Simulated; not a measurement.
**Deformation potentials of HfSiO4 (Hafnon) by GW**

Does the cheap functional get the change of gap under strain right for HfSiO4 (Hafnon)?

Method: a semilocal functional, HSE06 and G0W0, plane waves, PAW.

### 1. The structure

Symmetry: I4_1/amd, No. 141, tetragonal system. The conventional cell has a = 6.572 Å, b = 6.572 Å, c = 5.963 Å, α = 90.00°, β = 90.00°, γ = 90.00°. Nearest to Hf lie 8 O at 2.11 to 2.26 Å. Si has 4 O at 1.62 Å nearest. O has 1 Si at 1.62 Å and 2 Hf at 2.11 to 2.26 Å nearest. Farther neighbours and most contacts between anions are not listed.

Coordinates:

```cif
data_structure
_symmetry_space_group_name_H-M 'P 1'
_symmetry_Int_Tables_number 1
_cell_length_a 5.5217
_cell_length_b 5.5217
_cell_length_c 5.5217
_cell_angle_alpha 106.953
_cell_angle_beta 106.953
_cell_angle_gamma 114.635
_cell_volume 128.80
loop_
_atom_site_label
_atom_site_type_symbol
_atom_site_fract_x
_atom_site_fract_y
_atom_site_fract_z
_atom_site_occupancy
Hf1 Hf 0.75000 0.25000 0.50000 1
Hf2 Hf 0.00000 0.00000 0.00000 1
Si3 Si 0.25000 0.75000 0.50000 1
Si4 Si 0.50000 0.50000 0.00000 1
O5 O 0.13530 0.31980 0.81550 1
O6 O 0.06980 0.75430 0.68450 1
O7 O 0.50430 0.31980 0.18450 1
O8 O 0.06980 0.38530 0.31550 1
O9 O 0.61470 0.93020 0.68450 1
O10 O 0.68020 0.86470 0.18450 1
O11 O 0.24570 0.93020 0.31550 1
O12 O 0.68020 0.49570 0.81550 1
```

The start is a cell from the Crystallography Open Database. Spin-orbit coupling is left out unless a step names it.

### 2. Unstrained: relaxing the ions

Gaps follow bond lengths, so the structure is brought to rest first.

This step: DFT, PBE, plane waves, PAW; PAW set soft_1.

input.yaml reads:

```yaml
crystal:
  lattice:
    - [-3.28625, 3.28625, 2.9816]
    - [3.28625, -3.28625, 2.9816]
    - [3.28625, 3.28625, -2.9816]
  atoms:
    - { symbol: Hf, position: [0.75, 0.25, 0.5] }
    - { symbol: Hf, position: [0.0, 0.0, 0.0] }
    - { symbol: Si, position: [0.25, 0.75, 0.5] }
    - { symbol: Si, position: [0.5, 0.5, 0.0] }
    - { symbol: O, position: [0.1353, 0.3198, 0.8155] }
    - { symbol: O, position: [0.0698, 0.7543, 0.6845] }
    - { symbol: O, position: [0.5043, 0.3198, 0.1845] }
    - { symbol: O, position: [0.0698, 0.3853, 0.3155] }
    - { symbol: O, position: [0.6147, 0.9302, 0.6845] }
    - { symbol: O, position: [0.6802, 0.8647, 0.1845] }
    - { symbol: O, position: [0.2457, 0.9302, 0.3155] }
    - { symbol: O, position: [0.6802, 0.4957, 0.8155] }
kpoints:
  mp_grid: { grid: [4, 4, 4] }
hamiltonian:
  xc: pbe
  pseudopotentials: { kind: paw, paw: { folder: soft_1 } }
scf:
  occupations: { method: fermi_dirac, width: 0.02 }
relax:
  f_tol: 0.01
```

Command:

```sh
$ dft run input.yaml --threads 2 --pin off --max-ram 73728MiB --backend cuda --events-out ev --progress --plain --runs-dir out --devices 1 --max-vram 13GiB
```

Numbers of over 12 decimals in the logs are rounded to 6 here.

The log of the run:

```text
GPUs: using 1 of 1 available (devices: 1).
Engine: dft, x86_64-unknown-linux-gnu
Pseudopotentials: kind: paw
Pseudopotential: Hf, paw, valence charge 26, recommended cutoff 420 eV (normal), soft_1/Hf.paw
Pseudopotential: Si, paw, valence charge 4, recommended cutoff 420 eV (normal), soft_1/Si.paw
Pseudopotential: O, paw, valence charge 6, recommended cutoff 420 eV (normal), soft_1/O.paw
Functional definition: PBE
  parameter kappa = 0.804
  parameter beta = 0.066725
  exchange = pbe_x(kappa = kappa, mu = beta*pi^2/3)
  correlation = pbe_c(beta = beta)
device memory: the entry about to start is reckoned to put 2.4 GiB on a device that reports 68.7 GiB free (of which the cap on the GPU budget leaves the run 13.0 GiB)
GPU FFT provider: cuFFT
GPU libraries: cuBLAS 13.8.2, cuFFT 12.4.0, cuSOLVER 12.3.4
Crystal: 12 atoms, lattice volume = 128.798 Å³
Basis set: ecut = 420 eV, 2513 PW (Γ), exchange–correlation on 80×80×80 points (8 copies of the dense FFT grid, shifted against one another)
Bands: 66, of which v1, the nominal top of the filled ones, is band 54 counted from 1 (53 counted from 0)
Symmetry: 16 space group operations
Space group: I41/amd (ITA 141), of the structure as read, at distance tolerance 5.1e-5 Å
k-points: 13 of 64
Non-local potential: Hf, projectors of the file, l = 0: 3, l = 1: 2, l = 2: 2, l = 3: 3
Non-local potential: Si, projectors of the file, l = 0: 2, l = 1: 2, l = 2: 1
Non-local potential: O, projectors of the file, l = 0: 2, l = 1: 2, l = 2: 1
PAW form: soft (Blöchl's): semilocal exchange-correlation on the pseudo side does not see the compensation charge
PAW one-centre angular grid: Hf, 590 points (default); XC on 64 Gauss nodes
PAW one-centre angular grid: Si, 110 points (default); XC on 64 Gauss nodes
PAW one-centre angular grid: O, 110 points (default); XC on 64 Gauss nodes
Initial density: superposition of atomic densities (chi_scale 0.1, normalization cell, long waves kept (reshape's long-wave potential 0.03 eV rms))
Initial wavefunctions: pseudopotential atomic-orbital guess
GPU buffer pool allocated for 64000 grid points (all kernels)
GPU transforms: local potential and band sums: pruned to the plane-wave sphere, on 40×40×40
Functional: x = pbe(κ = 0.804, μ = 0.219515), c = pbe(β = 0.066725)
SCF iter   1: F=—  HF=-37280.946184 eV  |F-HF|=—  |Δ(HF+E_count)|=         —  Δρ=1.11e-1  dr2=2.34e1  ethr=3.10e-3  ⟨swp⟩=6.2  Hψ=3279  notcnv=0  defer=6
preconditioner: auto → Resta (q_TF=auto, 2.649 Å⁻¹)  ε∞=4.8  [insulator: Δε(μ)=3.444 eV  Ē_g=16.025 eV  σ=0.020 eV  W_gap=1.00  n_scr=42 (ndim 8)  ℏωp=31.4 eV  f_vac=0.000  D(μ)=0.00/eV (n_scr^D=0)  ε∞_Penn≈4.8]
[...]
SCF 1 converged in 9 iterations: F = -37273.374866 eV  dr2 = 1.78e-7
[...]
relax step   1: F+E_penalty+E_count = -37273.37486646 eV  Δ(F+E_penalty+E_count) = +0.000e0 eV  max|allowed force component| = 2.772e-1 eV/Å  Δτ_max = 0.0000 Å  (9 SCF iters, dr2 threshold 2.50e-6 eV, accepted)
[...]
relax step   2: F+E_penalty+E_count = -37273.38173149 eV  Δ(F+E_penalty+E_count) = -6.865e-3 eV  max|allowed force component| = 1.132e-1 eV/Å  Δτ_max = 0.0036 Å  (4 SCF iters, dr2 threshold 4.80e-6 eV, accepted)
[...]
relax step   4: F+E_penalty+E_count = -37273.38311622 eV  Δ(F+E_penalty+E_count) = -1.884e-7 eV  max|allowed force component| = 7.077e-4 eV/Å  Δτ_max = 0.0000 Å  (3 SCF iters, accepted)
SCF converged after 3 iterations
Free energy (F): -37273.383116 eV
Harris-Foulkes:  -37273.383116 eV  (|F-HF|=4.15e-8)
Internal energy: -37273.383116 eV  (E = F + TS)
E sigma→0 (E₀):  -37273.383116 eV
Fermi energy:    12.172871 eV
--- Per-component energies (eV) ---
  E_band       = -272.577197
  E_kinetic    = 2265.243403
  E_local      = -18448.685707  (includes V_loc(G=0)·N_el)
  E_nonlocal   = 593.037777
  E_hartree    = 8570.677894
  E_xc         = -1223.010273
  E_vxc        = -1341.980188  (∫ρ·V_xc dr)
  E_paw        = -17729.659418  (= ΣΔE_a)
  E_vpaw       = -481.585706  (= ΣTr[D̂ρ^β])
  E_aug_tail   = 0.006509  (compensation charges beyond the density's cutoff)
  E_ewald      = -11300.993302
  E_smearing   = -0.000000  (= −TS)
  E_closure    = -0.000000  (closes the sum)
  Σ components = -37273.383116   (vs F -37273.383116, Δ=0.00e0)
--- Forces (eV/Å), atoms counted from 1 ---
  atom   1  Hf     0.00000000     0.00000000     0.00000000
  atom   2  Hf    -0.00000000     0.00000000    -0.00000000
  atom   3  Si    -0.00000000    -0.00000000    -0.00000000
  atom   4  Si     0.00000000     0.00000000     0.00000000
  atom   5  O     -0.00000000    -0.00031537    -0.00070771
  atom   6  O      0.00031537     0.00000000    -0.00070771
  atom   7  O     -0.00000000     0.00031537    -0.00070771
  atom   8  O     -0.00031537    -0.00000000    -0.00070771
  atom   9  O      0.00000000     0.00031537     0.00070771
  atom  10  O      0.00031537     0.00000000     0.00070771
  atom  11  O     -0.00000000    -0.00031537     0.00070771
  atom  12  O     -0.00031537    -0.00000000     0.00070771
  max |Σ_I F_I| component: 5.10e-18 eV/Å
--- Relaxed structure (4 steps of the walk, 4 accepted, 0 SCFs on fresh bases) ---
  F+E_penalty+E_count = -37273.38311622 eV   max|allowed force component| = 7.077e-4 eV/Å
  atoms:
    - { symbol: Hf, position: [0.75, 0.250000, 0.500000] }
    - { symbol: Hf, position: [0, 0, 0] }
    - { symbol: Si, position: [0.250000, 0.75, 0.500000] }
    - { symbol: Si, position: [0.5, 0.5, 0] }
    - { symbol: O, position: [0.133981, 0.319265, 0.814716] }
    - { symbol: O, position: [0.069265, 0.754549, 0.685284] }
    - { symbol: O, position: [0.504549, 0.319265, 0.185284] }
    - { symbol: O, position: [0.069265, 0.383981, 0.314716] }
    - { symbol: O, position: [0.616019, 0.930735, 0.685284] }
    - { symbol: O, position: [0.680735, 0.866019, 0.185284] }
    - { symbol: O, position: [0.245451, 0.930735, 0.314716] }
    - { symbol: O, position: [0.680735, 0.495451, 0.814716] }
```

Elapsed: 11 s, on 1 × NVIDIA H100 80GB HBM3 (shared by 6 runs) with 2 threads of AMD EPYC 7R13 (Zen 3), shared host; peak memory 0.99 GiB; 8.3 s of CPU time.

Step by step:

```tsv
step	energy less that of the first step (eV)	largest force component (eV/Å)
1	0.0000	0.2772
2	-0.0069	0.1132
3	-0.0082	0.0005
4	-0.0082	0.0007
```

The run keeps the 16 symmetry operations that it works with, so distortions that break them were not tested.

### 3. Unstrained: PBE

input.yaml reads:

```yaml
crystal:
  lattice:
    - [-3.28625, 3.28625, 2.9816]
    - [3.28625, -3.28625, 2.9816]
    - [3.28625, 3.28625, -2.9816]
  atoms:
    - { symbol: Hf, position: [0.75, 0.25, 0.5] }
    - { symbol: Hf, position: [0.0, 0.0, 0.0] }
    - { symbol: Si, position: [0.25, 0.75, 0.5] }
    - { symbol: Si, position: [0.5, 0.5, 0.0] }
    - { symbol: O, position: [0.1339808991, 0.3192648318, 0.8147160673] }
    - { symbol: O, position: [0.0692648318, 0.7545487645, 0.6852839327] }
    - { symbol: O, position: [0.5045487645, 0.3192648318, 0.1852839327] }
    - { symbol: O, position: [0.0692648318, 0.3839808991, 0.3147160673] }
    - { symbol: O, position: [0.6160191009, 0.9307351682, 0.6852839327] }
    - { symbol: O, position: [0.6807351682, 0.8660191009, 0.1852839327] }
    - { symbol: O, position: [0.2454512355, 0.9307351682, 0.3147160673] }
    - { symbol: O, position: [0.6807351682, 0.4954512355, 0.8147160673] }
kpoints:
  mp_grid: { grid: [6, 6, 6] }
  band_path:
    path:
      - [0.0, 0.0, 0.0]
      - [0.0, 0.0, 0.5]
      - [-0.5, 0.5, 0.5]
      - [0.4557963, 0.4557963, -0.4557963]
      - [-0.4557963, 0.5442037, 0.4557963]
      - [0.25, 0.25, 0.25]
      - [0.0, 0.5, 0.0]
      - [0.04557963, 0.04557963, -0.04557963]
      - [0.2, 0.3, 0.2]
      - [0.1666666667, 0.1666666667, 0.1666666667]
    npoints: 1
hamiltonian:
  xc: pbe
  pseudopotentials: { kind: paw, paw: { folder: soft_1 } }
scf:
  occupations: { method: fermi_dirac, width: 0.02 }
  n_extra_bands: 8
output:
  eigenvalues: true
  forces: true
  stress: true
  write_density: true
  write_potential: true
  elf: true
  volumetric_format: npy
```

The log of the run:

```text
[...]
GPUs: using 1 of 1 available (devices: 1).
[...]
GPU FFT provider: cuFFT
GPU libraries: cuBLAS 13.8.2, cuFFT 12.4.0, cuSOLVER 12.3.4
Crystal: 12 atoms, lattice volume = 128.798 Å³
Basis set: ecut = 420 eV, 2513 PW (Γ), exchange–correlation on 80×80×80 points (8 copies of the dense FFT grid, shifted against one another)
Bands: 62, of which v1, the nominal top of the filled ones, is band 54 counted from 1 (53 counted from 0)
Symmetry: 16 space group operations
[...]
k-points: 30 of 216
[...]
GPU buffer pool allocated for 64000 grid points (all kernels)
[...]
SCF iter   1: F=—  HF=-37281.025152 eV  |F-HF|=—  |Δ(HF+E_count)|=         —  Δρ=1.11e-1  dr2=2.36e1  ethr=3.10e-3  ⟨swp⟩=6.1  Hψ=7405  notcnv=0
[...]
SCF iter  10: F=-37273.383082 eV  HF=-37273.383082 eV  |F-HF|=1.10e-8  |Δ(HF+E_count)|=   1.73e-7  Δρ=4.46e-6  dr2=2.76e-8  ethr=9.26e-11  ⟨swp⟩=16.7  Hψ=18802  notcnv=0
SCF 1 converged in 10 iterations: F = -37273.383082 eV  dr2 = 2.76e-8
[...]
NSCF: frozen V_eff on 10 k-points
SCF converged after 10 iterations
Free energy (F): -37273.383082 eV
[...]
Internal energy: -37273.383082 eV  (E = F + TS)
E sigma→0 (E₀):  -37273.383082 eV
Fermi energy:    12.167017 eV
[...]
--- Forces (eV/Å), atoms counted from 1 ---
  atom   1  Hf     0.00000000     0.00000000     0.00000000
  atom   2  Hf    -0.00000000     0.00000000    -0.00000000
  atom   3  Si    -0.00000000     0.00000000    -0.00000000
  atom   4  Si     0.00000000     0.00000000     0.00000000
  atom   5  O      0.00000000    -0.00024066    -0.00083107
  atom   6  O      0.00024066    -0.00000000    -0.00083107
  atom   7  O     -0.00000000     0.00024066    -0.00083107
  atom   8  O     -0.00024066     0.00000000    -0.00083107
  atom   9  O      0.00000000     0.00024066     0.00083107
  atom  10  O      0.00024066    -0.00000000     0.00083107
  atom  11  O      0.00000000    -0.00024066     0.00083107
  atom  12  O     -0.00024066     0.00000000     0.00083107
  max |Σ_I F_I| component: 1.15e-17 eV/Å
--- Stress (GPa, compression-positive) ---
        6.871194       0.000000       0.000000
        0.000000       6.871194      -0.000000
        0.000000       0.000000       7.545986
  P = ⅓ Tr σ = 7.0961 GPa (70.961 kbar)
--- Band table (eV; the first three rows and the last of 30) ---
  k-point 0: bands = [... 50 lower, 8.8866, 8.8866, 8.8978, 9.4448, 15.3210, 15.6135, 15.6678, 15.7544, ... 4 higher]
  k-point 1: bands = [... 50 lower, 8.6789, 8.7806, 8.9122, 9.3283, 15.2152, 15.3713, 15.6630, 15.7334, ... 4 higher]
  k-point 2: bands = [... 50 lower, 8.5890, 8.6975, 8.8499, 9.0560, 15.0419, 15.0445, 15.7393, 15.7963, ... 4 higher]
  k-point 29: bands = [... 50 lower, 8.3733, 8.3733, 8.5781, 8.5781, 15.7975, 15.7975, 16.1212, 16.1212, ... 4 higher]
```

It took 7.1 s on 1 × NVIDIA H100 80GB HBM3 (shared by 6 runs) with 2 threads; peak memory 1 GiB; 5.6 s of CPU time.

This step gave:

* pressure: 7.096 GPa
* gap: 5.479 eV
* valence top at: k = (0.046, 0.046, -0.046)
* conduction bottom at: k = (0.200, 0.300, 0.200)
* least direct gap: 5.844 eV

The gap is indirect, with the least direct gap 0.37 eV higher. The pressure of 7 GPa says that this functional would expand the cell; it is kept.

### 4. Unstrained: G0W0

G0W0 replaces the xc potential by the self-energy, built once from these orbitals. Only a window of levels is corrected, while the sums run over the empty bands that the input names. This step takes PAW set soft_1 files.

This step: G0W0 on PBE, plane waves, PAW; PAW set soft_1.

input.yaml, the sections that differ from step 3:

```yaml
kpoints:
  mp_grid: { grid: [4, 4, 4] }
scf:
  occupations: { method: fixed }
gw:
  n_empty_bands: 484
  ecut_chi: 140
  qp_bands: [v4, c4]
  qp_kpoints: band_edges
  screening: { model: contour_deformation }
# crystal, hamiltonian: as in step 3
# output: removed
```

The log of the run:

```text
GPUs: using 1 of 1 available (devices: 1).
[...]
GPU FFT provider: cuFFT
GPU libraries: cuBLAS 13.8.2, cuFFT 12.4.0, cuSOLVER 12.3.4
Crystal: 12 atoms, lattice volume = 128.798 Å³
Basis set: ecut = 420 eV, 2513 PW (Γ)
Bands: 66, of which v1, the nominal top of the filled ones, is band 54 counted from 1 (53 counted from 0)
Symmetry: 16 space group operations
[...]
k-points: 13 of 64
[...]
GPU buffer pool allocated for 64000 grid points (all kernels)
[...]
SCF iter   1: F=—  HF=-37281.026004 eV  |F-HF|=—  |Δ(HF+E_count)|=         —  Δρ=1.12e-1  dr2=2.36e1  ethr=3.10e-3  ⟨swp⟩=5.0  Hψ=2975  notcnv=0  defer=119
[...]
SCF iter  10: F=-37273.383210 eV  HF=-37273.383210 eV  |F-HF|=6.98e-9  |Δ(HF+E_count)|=   1.02e-8  Δρ=3.59e-6  dr2=1.85e-8  ethr=9.26e-11  ⟨swp⟩=10.7  Hψ=4227  notcnv=0
SCF 1 converged in 10 iterations: F = -37273.383210 eV  dr2 = 1.85e-8
[...]
G₀W₀ screening: q 1/13
[... further progress lines ...]
[...]
SCF converged after 10 iterations
Free energy (F): -37273.383210 eV
[...]
Internal energy: -37273.383210 eV  (E = F + TS)
E sigma→0 (E₀):  -37273.383210 eV
Fermi energy:    9.444788 eV
[...]
--- Band table (eV; the first three rows and the last of 13) ---
  k-point 0: bands = [... 50 lower, 8.8866, 8.8866, 8.8978, 9.4448, 15.3210, 15.6135, 15.6678, 15.7544, ... 8 higher]
  k-point 1: bands = [... 50 lower, 8.6094, 8.7506, 8.8808, 9.2010, 15.1261, 15.1886, 15.6721, 15.7431, ... 8 higher]
  k-point 2: bands = [... 50 lower, 8.5392, 8.5392, 8.8571, 8.8571, 14.9423, 14.9423, 16.0485, 16.0485, ... 8 higher]
  k-point 12: bands = [... 50 lower, 8.3733, 8.3733, 8.5782, 8.5782, 15.7975, 15.7975, 16.1212, 16.1212, ... 8 higher]
--- G₀W₀: contour deformation, 6 samples at zero and on the imaginary axis and 2 off it, 64 q-points, 484 empty bands' worth ---
  eigenvalues of the whole cell's RPA ε∞ on this k-mesh (on a slab, of 1 + 4πα/V) = 3.6978, 3.6978, 3.8959; static W/v taken at q = 0 is 0.265712
  gw.qp_kpoints: band_edges: 13 of 13 stored k-points solved, in 1 pass; an edge of the gap read off the rows below is read off those points alone
    ik  band        ε_KS         Σx   Σc(E_QP)       V_xc       Z   E_QP_lin       E_QP  E_QP is
     0    51      8.8866   -26.9899     4.4627   -21.5101  0.7835     7.8595     7.8695  root
     0    52      8.8866   -26.9899     4.4627   -21.5101  0.7835     7.8595     7.8695  root
     0    53      8.8978   -26.3589     4.7476   -20.5238  0.7737     7.7970     7.8104  root
     0    54      9.4448   -26.6142     4.6582   -20.9466  0.7765     8.4248     8.4354  root
     0    55     15.3210   -11.9302    -5.0982   -18.1681  0.8136    16.4739    16.4607  root
     0    56     15.6135   -12.2138    -4.8212   -18.1862  0.8112    16.7778    16.7647  root
     0    57     15.6678    -9.3531    -4.1844   -14.4161  0.8381    16.5514    16.5464  root
     0    58     15.7544   -12.6077    -4.8992   -18.6810  0.8197    16.9408    16.9284  root
[...]
12    55     15.7975   -13.1587    -4.8141   -19.1827  0.8054    17.0227    17.0074  root
    12    56     15.7975   -13.1587    -4.8141   -19.1827  0.8054    17.0227    17.0074  root
    12    57     16.1212   -12.3654    -4.6964   -18.2671  0.8253    17.3381    17.3264  root
    12    58     16.1212   -12.3654    -4.6964   -18.2671  0.8253    17.3381    17.3264  root
```

Run time: 35 s. Hardware: 1 × NVIDIA H100 80GB HBM3 (shared by 6 runs) with 2 threads; peak memory 2 GiB; 52 s of CPU time.

This step gave:

- bands summed: 538
- RPA ε∞ on this mesh (eigenvalues): 3.698, 3.698, 3.896
- plane waves in the screening matrix: 513
- q-points in the mesh: 64
- G0W0 gap on the mesh: 7.530 eV
- k of the valence top: 0, 0, 0
- k of the conduction bottom: 0, 0, -0.5
- starting gap on the mesh: 5.497 eV
- Z at the valence top: 0.7765
- Z at the conduction bottom: 0.8234
- least direct G0W0 gap on the computed points: 8.020 eV

The gap on the mesh goes from 5.50 eV to 7.53 eV, a correction of +2.03 eV. Between the two edge states, bare exchange in place of the xc potential would open the gap by 11.42 eV, and correlation takes back 9.39 eV.

(Continued in part 2 of 5.)

[Paths, hosts, dates, memory and timing lines, banners, echoed tables and standing remarks are left out of the program output.]

[Logs are printed without paths, hosts, clocks, repeated set-up lines and the standing remarks that a program may print on its own settings, such as how far it seeks lower states.]

[Runs of the session that timed out or met a known fault of the program may be left out.]

[Cells called generated may have been cut or substituted from an entry of the Crystallography Open Database or the Materials Project.]

[Hosts, paths, dates, database ids (printed as entryN), source tags and the programs' standing remarks are cut or masked in the printed files.]
